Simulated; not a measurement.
# V_Rb (+1) in a 54-atom cell of Rb2PtF6 (P-3m1), part 2 of 2

One charge state (+1) of a vacancy in Rb2PtF6 (P-3m1), run in a cell of 54 host atoms with 1 Rb taken out.

Plane-wave PAW DFT, PBEsol; relaxation and single points of a defect supercell at fixed charge in a uniform background.

So far: Set-up; Relaxing the atoms, PBEsol.

## (3) Single point

Level of this step: plane-wave PAW DFT, PBEsol; single point of a charged defect supercell on the structure relaxed with PBEsol.

This run also reports how far each state near the gap is spread, and the spin density at the nuclei.

File qp1_M2.point/input.yaml:

```yaml
crystal:
  checkpoint: "../qp1_M2.relax_smeared.run"
  host: checkpoint
total_charge: 1
basis:
  ecutwfc: 420
  xc_grid: 2
hamiltonian:
  xc: pbesol
kpoints:
  mp_grid: { grid: [1, 1, 1], shift: [0.25, 0.25, 0.25] }
magnetization:
  spin_polarized: true
  initial_magnetization: 2
  spin_locking: { lock_magnetization: hard }
scf:
  occupations: { method: fermi_dirac, width: 0.01 }
  max_iter: 60
output:
  forces: true
  eigenvalues: true
  charged_corrections:
    epsilon: [2.49, 2.49, 2.36]
    static_epsilon: [6.36, 6.36, 7.24]
    defect_position: [0.333333, 0.333333, 0.355488]
  eigenstates: { localisation: true }
  populations: true
  efg: {}
checkpoint:
  read: "../qp1_M2.relax_smeared.run"
  write: "../qp1_M2.point.run"
  compress: false
  write_wavefunctions: false
  write_every: 100000
```

Launch:

```bash
$ dft run input.yaml --threads 4 --pin off --max-ram 6594MiB --backend cpu --events-out ev --progress --plain --runs-dir out
```

Numbers of over 12 decimals in the logs are rounded to 6 here.

Log:

```text
[...]
crystal.checkpoint: the structure is that of <dir>, a `relax` run, at its step 5: its result, under pbesol at a charge of 1 e; 53 atoms read, 0 with a starting moment; crystal.structure_sha256 for this input is
Rb, Pt: output.efg is read without spin–orbit coupling, which moves field gradients at and beside such atoms by some per cent and up to a factor of two; PAW files take it under magnetization.noncollinear and magnetization.spin_orbit
[...]
Crystal: 53 atoms, lattice volume = 884.083 Å³
Basis set: ecut = 420 eV, 17277 PW (Γ), exchange–correlation on 144×144×144 points (8 copies of the dense FFT grid, shifted against one another)
Bands: 283, of which v1, the nominal top of the filled ones, is band 229 counted from 1 (228 counted from 0)
Symmetry: 1 space group operations
[...]
k-points: 1
[...]
Starting moments: Σ|m| = 2 μB on 53 of 53 sites; this step starts from the density that it was given
[...]
SCF iter   1: F=—  HF=-138520.575727 eV  |F-HF|=—  |Δ(HF+E_count)|=         —  Δρ=1.13e-6 (↑8.56e-8 ↓1.13e-6)  dr2=3.18e-8  dr2_m=2.62e-9  M=2.000 μB ∫|m|=2.057 μB  β_m=0.30  ethr=2.20e-11  ⟨swp⟩=3.0  Hψ=1418  notcnv=0
[...]
spin=Collinear: Kerker preconditioning applied to the charge; magnetization (m = ρ↑ − ρ↓) channel mixes plain (no charge-response kernel on spin).
SCF iter   2: F=—  HF=-138520.575727 eV  |F-HF|=—  |Δ(HF+E_count)|=   1.54e-9  Δρ=2.33e-6 (↑1.12e-7 ↓2.33e-6)  dr2=1.47e-7  dr2_m=1.07e-8  M=2.000 μB ∫|m|=2.057 μB  β_m=0.20  ethr=6.94e-12  ⟨swp⟩=2.0  Hψ=1030  notcnv=0  recentre
SCF iter   3: F=-138520.575727 eV  HF=-138520.575727 eV  |F-HF|=1.28e-9  |Δ(HF+E_count)|=   2.18e-9  Δρ=2.62e-7 (↑6.78e-8 ↓2.62e-7)  dr2=1.58e-9  dr2_m=1.44e-10  M=2.000 μB ∫|m|=2.057 μB  ethr=6.94e-12  ⟨swp⟩=1.0  Hψ=1070  notcnv=0
SCF 1 converged in 3 iterations: F = -138520.575727 eV  dr2 = 1.58e-9
[...]
SCF converged after 3 iterations
Magnetization: 2.0000 μB (230.0000 up, 228.0000 down)
Absolute magnetization: 2.0582 μB (∫|ρ↑−ρ↓|, with the PAW one-centre terms)
[...]
Per-site moments (μB) at R_I (Å): [(0.000138211, 1.202672), (0.000136089, 1.204699), (3.965133684863148e-5, 1.180409), [... 50 left out ...]
Free energy (F): -138520.575727 eV
[...]
Internal energy: -138520.548255 eV  (E = F + TS)
E sigma→0 (E₀):  -138520.561991 eV
Entropy (-TS):   -0.027473 eV (-0.518 meV/atom)
Fermi energy:    3.624115 (↑ 4.968115, ↓ 3.624114) eV
[...]
--- Forces (eV/Å), atoms counted from 1 ---
  atom   1  Rb    -0.00102607    -0.00059501     0.00651480
  atom   2  Rb     0.00102876    -0.00121466     0.00473346
  [... 6 atoms left out ...]
  atom   9  F      0.00084123     0.00100537     0.00621700
  [... 1 atom left out ...]
  atom  11  F     -0.00026747     0.00028880     0.00949934
  atom  12  F      0.00247301     0.00765060     0.00937917
  atom  13  F     -0.00089064     0.00466676     0.00800474
  [... 1 atom left out ...]
  atom  15  F     -0.00466953    -0.00156833     0.00777812
  atom  16  F      0.00058076     0.00302253     0.00669008
  [... 2 atoms left out ...]
  atom  19  F     -0.00259927     0.00372913    -0.00301231
  [... 1 atom left out ...]
  atom  21  F      0.00103648    -0.00168867    -0.00513738
  [... 3 atoms left out ...]
  atom  25  F      0.00368381     0.00160190    -0.00370076
  [... 26 atoms left out ...]
  atom  52  F      0.00263813     0.00189318    -0.00497173
  [... 1 atom left out ...]
  max |Σ_I F_I| component: 9.36e-6 eV/Å
--- PAW observables at the nuclei: V_zz in 10²¹ V/m², potentials from the cell's mean, atoms counted from 1 ---
  [... 16 lines on atoms farther from the defect left out ...]
  atom   9  F  V_zz =   +22.067776   η = 0.0363   by run symmetry: allowed
            electrostatic potential = -736.306044 V   contact ρ = 3110.784455 e/Å³   contact ρ_s (e/Å³): all electrons +0.011592, valence +0.061482
  [... 2 lines on atoms farther from the defect left out ...]
  atom  11  F  V_zz =   +22.083673   η = 0.0337   by run symmetry: allowed
[...]
atom  12  F  V_zz =   +21.997839   η = 0.0427   by run symmetry: allowed
[...]
atom  13  F  V_zz =   +21.979775   η = 0.0435   by run symmetry: allowed
[...]
atom  15  F  V_zz =   +22.069468   η = 0.0353   by run symmetry: allowed
[...]
atom  16  F  V_zz =   +22.082653   η = 0.0341   by run symmetry: allowed
[...]
atom  19  F  V_zz =   +21.653669   η = 0.0177   by run symmetry: allowed
[...]
atom  21  F  V_zz =   +21.569621   η = 0.0193   by run symmetry: allowed
[...]
atom  25  F  V_zz =   +21.643283   η = 0.0148   by run symmetry: allowed
[...]
atom  52  F  V_zz =   +22.203854   η = 0.0509   by run symmetry: allowed
[...]
F Makov-Payne    = n/a  (the rows are of the electrons' constant alone; dft place-levels tells what screens the charge)
[...]
--- Band table (eV) ---
[...]
--- Löwdin populations: 53 sites ---
  site symbol       q [e]    m [muB]
     0     Rb      8.1668    -0.0003
     1     Rb      8.1668    -0.0003
  [... 6 atoms left out ...]
     8      F      7.4851     0.0298
  [... 1 atom left out ...]
    10      F      7.4867     0.0288
    11      F      7.4843     0.0313
    12      F      7.4835     0.0322
  [... 1 atom left out ...]
    14      F      7.4856     0.0294
    15      F      7.4868     0.0287
  [... 2 atoms left out ...]
    18      F      7.4831     0.0240
  [... 1 atom left out ...]
    20      F      7.4806     0.0271
  [... 3 atoms left out ...]
    24      F      7.4824     0.0248
  [... 26 atoms left out ...]
    51      F      7.4815     0.0345
  [... 1 atom left out ...]
  spilling = 0.004222 (of n_electrons = 458.000000)
```

Run time: 27 s. Hardware: 4 threads of Arm Neoverse V2, shared host; peak memory 2.5 GiB.

States next to the filling edge at the first k-point, on the run's own zero (eigenstates.tsv). The participation number counts the atoms that a state is spread over, of 53; bands count from 0.

```
spin  band  energy (eV)  occupation  participation  largest share on  share
down   224        3.578        0.99           20.8              Pt33   0.09
down   225        3.580        0.99           19.1              Pt33   0.13
down   226        3.614        0.73           19.7              Pt35   0.10
down   227        3.624        0.50           20.9              Pt33   0.10
down   228        3.626        0.45           15.7              Pt34   0.12
down   229        3.630        0.35           16.3              Pt33   0.16
down   230        6.466        0.00            8.8               Pt6   0.25
down   231        6.493        0.00            9.8              Pt33   0.20
down   232        6.496        0.00            9.0               Pt7   0.22
down   233        6.509        0.00           10.1              Pt34   0.20
down   234        6.573        0.00           16.7              Pt33   0.14
  up   224        3.455        1.00           19.7              Pt33   0.10
  up   225        3.488        1.00           19.0               Pt6   0.13
  up   226        3.488        1.00           20.3               Pt6   0.10
  up   227        3.491        1.00           18.8               Pt7   0.11
  up   228        3.522        1.00           20.8               Pt7   0.10
  up   229        3.524        1.00           21.1               Pt6   0.10
  up   230        6.408        0.00            9.1               Pt6   0.25
  up   231        6.426        0.00           10.1              Pt33   0.20
  up   232        6.437        0.00           14.8               Pt7   0.15
  up   233        6.443        0.00           15.8              Pt34   0.14
  up   234        6.507        0.00           12.6              Pt33   0.18
```

Valence electrons by atom (Löwdin), nearest atoms first, with the excess over far atoms of the same element, which can also hold differences between inequivalent host sites (the log counts sites from 0):

```
atom  distance from the centre (Å)  electrons  excess
 F21                          3.05      7.481  -0.014
 F25                          3.06      7.482  -0.012
 F19                          3.06      7.483  -0.011
 F13                          3.08      7.483  -0.011
  F9                          3.08      7.485  -0.009
 F15                          3.08      7.486  -0.009
 F16                          3.08      7.487  -0.008
 F11                          3.09      7.487  -0.008
```

The largest moments in the atoms' spheres: Pt34 0.14, Pt35 0.14, Pt33 0.14, Pt6 0.12, Pt7 0.12, Pt8 0.12 μB.

Contact couplings A = (2/3) μ0 ge μB gN μN ρs / (2S h), for each element's most abundant magnetic isotope:

```
atom  isotope  distance from the centre (Å)  contact spin density (e/Å³)  A (MHz)
Pt34    195Pt                          3.76                        -1.28    -92.8
Pt35    195Pt                          3.76                        -1.28    -92.7
Pt33    195Pt                          3.76                        -1.26    -90.9
 Pt7    195Pt                          4.92                        -1.06    -76.9
 Pt8    195Pt                          4.92                        -1.06    -76.8
 Pt6    195Pt                          4.92                        -1.06    -76.7
 F46      19F                          3.16                       0.0132      4.1
 F52      19F                          3.15                       0.0128      4.0
 F48      19F                          3.16                       0.0128      4.0
  F9      19F                          3.08                       0.0116      3.6
```

From the caveats of place-levels on the PBEsol run of this state at one point at (¼, ¼, ¼), each cut to its opening words:

- charge +1 (2 μB): how wide its charge is, is not read beside other atoms or cores, and a band state would take no correction
- charge +1 (2 μB): a band-filling correction moves a carrier to the host's band edge, which changes its energy by -0.168 eV
- charge +1 (2 μB): its displacements don't fall off away from the defect: farther atoms stand 0.053 Å off the host's places
- charge +1 (2 μB): flagged: stability check not made

## (4) What came out

* charge: +1
* total moment: 2.00 μB, locked in the input
* energy gained in the first finished relaxation of this state as set up: 0.98 eV, from the randomly displaced start
* largest displacement from the ideal sites: 0.25 Å
* atoms nearest to the centre: F 3.05, F 3.06, F 3.06, F 3.08, F 3.08, F 3.08, F 3.08, F 3.09, F 3.09 Å
* states at the filling edge: filled in part
* largest moment in an atom's sphere: 0.14 μB on Pt34; 2 others come within a tenth of that

At charge +1 the cell relaxes by 0.98 eV from its start (a figure that depends in part on that start) in its first finished relaxation; after the last one (PBEsol) atoms stand up to 0.25 Å from the ideal sites. place-levels (PBEsol) holds charge +1 at 2 μB (lowest) and 0 μB (0.04 eV over the lowest), and puts (+1/0) at 0.00 eV (with band filling) above the valence top, with a gap of 2.67 eV. The energy fell by 0.980 eV from the randomly displaced start; against the sites as typed, Rb5 ends farthest off, by 0.25 Å, once the mean shift is taken out. Under PBEsol at one point at (¼, ¼, ¼), some levels at the filling edge are filled in part, under a smearing of 0.01 eV. Under PBEsol at one point at (¼, ¼, ¼), the place-levels run that reads this state adds a band-filling term of -0.17 eV, which it does where it finds carriers beyond a band edge of the host. Under PBEsol the spin or a carrier reads as spread out; as far as it is, those hyperfine couplings shrink as the cell grows and aren't those of a centre alone. Fixed occupations did not converge here, and a width of 0.01 eV did. Limits: one k-point off the zone centre stands for the whole zone; PBEsol makes the gap too small and tends to spread out bound carriers; spin–orbit coupling, which can matter with heavy atoms, is left out.

[Logs are printed without paths, hosts, clocks, repeated set-up lines and the standing remarks that a program may print on its own settings, such as how far it seeks lower states.]

[Hosts, paths, dates, database ids (printed as entryN), source tags and the programs' standing remarks are cut or masked in the printed files.]

[A defect's name tells the site on which it was built; relaxed atoms can leave that site.]

[For some hosts the program warned that the k-mesh of the response run may be too coarse for force constants and the static dielectric constant; such warnings are not shown here.]
